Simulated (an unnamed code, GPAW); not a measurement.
## TiSe2 (model structure) sheet: optical absorption

A sheet has no bulk dielectric constant, so the results for TiSe2 (model structure) are given per area. The cell was made here by substitution or stacking, whether or not such a phase is known. The cell is first relaxed with the unnamed code.

Method: DFT, PBE, plane-wave PAW (GPAW data sets), scalar-relativistic, RPA, optical limit, in GPAW 26.7.0.

Report form: the programs' logs are mostly left out.

## 1. Starting point

The cell holds 3 atoms: 2 Se and 1 Ti. Its edges and angles: a = 3.496 Å, b = 3.496 Å, c = 30.123 Å, α = 90.0°, β = 90.0°, γ = 60.0°. All Te replaced by Se in a single layer of TiTe2. Vacuum lies along c. The height across the vacuum is the one that the program set for its solve, not the one typed.

## 2. Relaxation

The structure was built or cut out here, so it is relaxed before any spectrum is computed.

This step: DFT, PBE, plane-wave PAW, default files, scalar-relativistic, relaxation (unnamed code).

input.yaml reads:

```yaml
crystal:
  lattice:
    - [3.49632385, 0.0, 0.0]
    - [1.74816193, 3.02790528, 0.0]
    - [0.0, 0.0, 19.4153488]
  atoms:
    - { symbol: Se, position: [0.0, 0.0, 0.58141877] }
    - { symbol: Se, position: [0.66666667, 0.66666667, 0.41858123] }
    - { symbol: Ti, position: [0.33333333, 0.33333333, 0.5] }
  periodic: [true, true, false]
kpoints:
  mp_grid: { grid: [7, 7, 1] }
scf:
  occupations: { method: fermi_dirac, width: 0.05 }
hamiltonian:
  xc: pbe
output:
  forces: true
  stress: true
relax:
  f_tol: 0.02
  max_steps: 50
  cell: {}
```

Started as:

```bash
dft run input.yaml --threads 1 --pin off --max-ram 4096MiB --backend cpu --events-out ev --progress --plain --runs-dir out
```

Wall time 26 s (1 thread of Arm Neoverse V1, shared host); peak memory 0.5 GiB.

With the open boundary the program solves in a cell lengthened to 30.1 Å along the normal; volumes below are of that cell.

The steps of the relaxation:

```tsv
step	energy less that of the first step (eV)	largest force component (eV/Å)	volume (Å³)
1	0.0000	0.1619	318.90
2	-0.0053	0.2295	327.59
3	-0.0101	0.0356	325.50
4	-0.0103	0.0000	326.36
5*	-0.0105	0.0000	326.36
```

Relaxation steps marked * repeat the geometry before them on a plane-wave basis chosen anew for their cell, so energy and pressure can jump there.

Forces are held to the 12 operations that the run works with; a distortion that breaks them can't arise in this run.

```tsv
cell as run	before	after	change
a (Å)	3.496	3.537	+1.2 %
b (Å)	3.496	3.537	+1.2 %
```

The atoms that moved most (Å, along periodic axes as changes of fractional coordinates times the final cell, across vacuum about the mean position):

```tsv
atom	dx	dy	dz	length
Se1	0.000	0.000	-0.031	0.031
Se2	0.000	0.000	0.031	0.031
```

The relaxed structure:

```cif
data_structure
_symmetry_space_group_name_H-M 'P 1'
_symmetry_Int_Tables_number 1
_cell_length_a 3.5370
_cell_length_b 3.5370
_cell_length_c 30.1231
_cell_angle_alpha 90.000
_cell_angle_beta 90.000
_cell_angle_gamma 60.000
_cell_volume 326.36
loop_
_atom_site_label
_atom_site_type_symbol
_atom_site_fract_x
_atom_site_fract_y
_atom_site_fract_z
_atom_site_occupancy
Se1 Se 0.00000 0.00000 0.37373 1
Se2 Se 0.66667 0.66667 0.27080 1
Ti3 Ti 0.33333 0.33333 0.32227 1
```

## 3. Ground state

The self-consistent density comes first; it also tells whether there is a gap, which decides the occupations and the need for a Drude term.

This step: DFT, PBE, plane-wave PAW (GPAW data sets), scalar-relativistic, ground state (GPAW 26.7.0).

The cell differs from the one that the last finished run ended in (c 30.123 → 19.415 Å).

gs.py reads:

```python
from ase import Atoms
from ase.dft.bandgap import bandgap
from gpaw import GPAW, PW, FermiDirac

atoms = Atoms(['Se', 'Se', 'Ti'],
              cell=[[3.53699607, 0.00000000, 0.00000000],
                    [1.76849804, 3.06312845, 0.00000000],
                    [0.00000000, 0.00000000, 19.41534880]],
              scaled_positions=[[1.00000000, 0.00000000, 0.57984641],
                                [0.66666667, 0.66666667, 0.42015359],
                                [0.33333333, 0.33333333, 0.50000000]],
              pbc=[True, True, False])
atoms.calc = GPAW(mode=PW(400), xc='PBE', kpts={'size': (7, 7, 1), 'gamma': True},
                  occupations=FermiDirac(0.05), maxiter=150, txt='gs.txt')
print('energy (eV)', atoms.get_potential_energy())
print('Fermi level (eV)', atoms.calc.get_fermi_level())
print('valence electrons', atoms.calc.get_number_of_electrons())
print('gap (eV)', bandgap(atoms.calc, output=None)[0])
print('direct gap (eV)', bandgap(atoms.calc, direct=True, output=None)[0])
atoms.calc.write('gs.gpw')
```

Started as:

```bash
OMP_NUM_THREADS=1 python gs.py
```

Read-outs, printed or worked out from the files:

| Item | Value |
| --- | --- |
| energy | -16.93 eV |
| Fermi energy | -1.770 eV |
| electrons | 24 |

There are states at the Fermi level within the smearing, so the occupations stay smeared and the carriers get a Drude term.

## 4. Coarser mesh, 12×12×1

The spectrum is a sum over the zone, so the mesh is the first thing to converge.

This step: DFT, PBE, plane-wave PAW (GPAW data sets), scalar-relativistic, bands at fixed density (GPAW 26.7.0).

nscf.py reads:

```python
from ase.dft.bandgap import bandgap
from gpaw import GPAW, FermiDirac

calc = GPAW('gs.gpw').fixed_density(kpts={'size': (12, 12, 1), 'gamma': True}, nbands=54, convergence={'bands': 48},
                                    occupations=FermiDirac(0.05), txt='nscf.txt')
print('gap (eV)', bandgap(calc, output=None)[0])
print('direct gap (eV)', bandgap(calc, direct=True, output=None)[0])
print('top band over the Fermi level (eV)', min(calc.get_eigenvalues(kpt=k)[47] for k in range(len(calc.get_ibz_k_points()))) - calc.get_fermi_level())
calc.write('full.gpw', mode='all')
```

Started as:

```bash
OMP_NUM_THREADS=1 python nscf.py
```

## 5. Dielectric function on the coarser mesh, 12×12×1

Transitions between filled and empty bands, summed over the zone, give the optical response, so mesh, band count and broadening shape it.

This step: DFT, PBE, plane-wave PAW (GPAW data sets), scalar-relativistic, RPA, optical limit (GPAW 26.7.0).

df.py reads:

```python
from gpaw.response.df import DielectricFunction

df = DielectricFunction('full.gpw', frequencies={'type': 'nonlinear', 'domega0': 0.03, 'omega2': 8},
                        ecut=50,
                        eta=0.1,
                        nbands=48,
                        truncation='2D',
                        rate=0.2,
                        txt='df.txt')
for direction in ['x']:
    df.get_polarizability(xc='RPA', direction=direction, filename=f'df_{direction}.csv')
```

Started as:

```bash
OMP_NUM_THREADS=1 python df.py
```

The absorbance of the free sheet, E ∥ x has structure finer than the step of the table below, so its rows give means over 0.25 eV, whole bins alone (the curve runs from 0.619 to 15.0 eV). Peaks (eV: height): 1.144: 15.6, 1.840: 7.31, 3.552: 13.0, 3.850: 13.0, 4.516: 11.6, 9.888: 11.1, 12.023: 7.86.

Sum at mesh points, not converged in k. Absorbance of the free sheet, E ∥ x against photon energy; means over each step:

```tsv
photon energy (eV)	absorbance of the free sheet, E ∥ x (%)
0.75	5.08
1.00	10.4
1.25	10.9
1.50	4.45
1.75	5.79
2.00	4.36
2.25	3.49
2.50	5.13
2.75	5.82
3.00	5.77
3.25	7.61
3.50	12.1
3.75	12.0
4.00	10.8
4.25	10.0
4.50	11.1
4.75	10.8
5.00	9.45
5.25	8.74
5.50	7.00
5.75	5.13
6.00	4.65
6.25	3.99
6.50	3.22
6.75	3.83
7.00	3.76
7.25	6.26
7.50	7.25
7.75	6.79
8.00	7.21
8.25	8.66
8.50	8.02
8.75	8.60
9.00	9.68
9.25	10.2
9.50	10.8
9.75	10.7
10.00	10.2
10.25	9.85
10.50	7.73
10.75	6.33
11.00	7.16
11.25	7.45
11.50	7.15
11.75	7.00
12.00	7.46
12.25	6.97
12.50	6.06
12.75	5.93
13.00	6.39
13.25	5.86
13.50	5.42
13.75	5.88
14.00	6.19
14.25	5.81
14.50	5.10
14.75	5.49
```

Sum at mesh points, not converged in k. The Im polarisability per area, E ∥ x by photon energy; read off at these points:

```tsv
photon energy (eV)	Im polarisability per area, E ∥ x (Å)
0.651	15.4
0.750	10.7
1.000	18.6
1.110	25.5
1.250	15.1
1.500	4.48
1.750	5.46
1.840	6.74
2.000	3.20
2.250	2.35
2.500	3.45
2.750	3.55
3.000	2.99
3.250	3.86
3.500	6.65
3.750	5.54
4.000	4.65
4.250	4.23
4.500	4.54
4.750	4.16
5.000	3.41
5.250	2.97
5.500	2.10
5.750	1.43
6.000	1.29
6.250	1.09
6.500	0.761
6.750	0.933
7.000	0.811
7.250	1.49
7.500	1.64
7.750	1.48
8.000	1.52
8.250	1.87
8.500	1.55
8.750	1.69
9.000	1.90
9.250	1.93
9.500	2.07
9.750	1.94
10.000	1.79
10.250	1.75
10.500	1.25
10.750	0.981
11.000	1.12
11.250	1.14
11.500	1.05
11.750	1.01
12.000	1.09
12.250	0.954
12.500	0.791
12.750	0.752
13.000	0.849
13.250	0.730
13.500	0.637
13.750	0.719
14.000	0.744
14.250	0.697
14.500	0.573
14.750	0.626
```

## 6. Results

In words: At this level (PBE, RPA) the TiSe2 sheet is metallic or nearly so and absorbs 3.3 % of green light at normal incidence. The carriers' damping of 0.2 eV is typed, not computed; it shapes the response at the lowest energies. The run has no spin polarisation; magnetic order or correlation, untested here, could change the spectrum. GPAW gives the polarisability directly, with the Coulomb interaction cut off across the sheet. In this version of GPAW the matrix elements of the optical limit are incomplete, which can lower ε − 1 by up to a tenth where first-row anions or d states rule, and shift it by more in d metals. GPAW's carrier term has the form −ωp²/(ω + i·rate)², which damps like twice the rate and fails at low energy, so the curves leave the lowest energies out. The sum runs over mesh points 0.17 Å⁻¹ apart with no interpolation, so peaks are partly noise of the mesh, and the Drude plasma energy, a sum over the Fermi surface, isn't converged. Besides steps told in other documents, this task had 1 step that ran out of time; those not told in a step above aren't shown.

[Machine, clock and banner lines and Python warnings are left out of the logs.]

[Logs are printed without paths, hosts, clocks, repeated set-up lines and the standing remarks that a program may print on its own settings, such as how far it seeks lower states.]

[Hosts, paths, dates, database ids (printed as entryN), source tags and the programs' standing remarks are cut or masked in the printed files.]
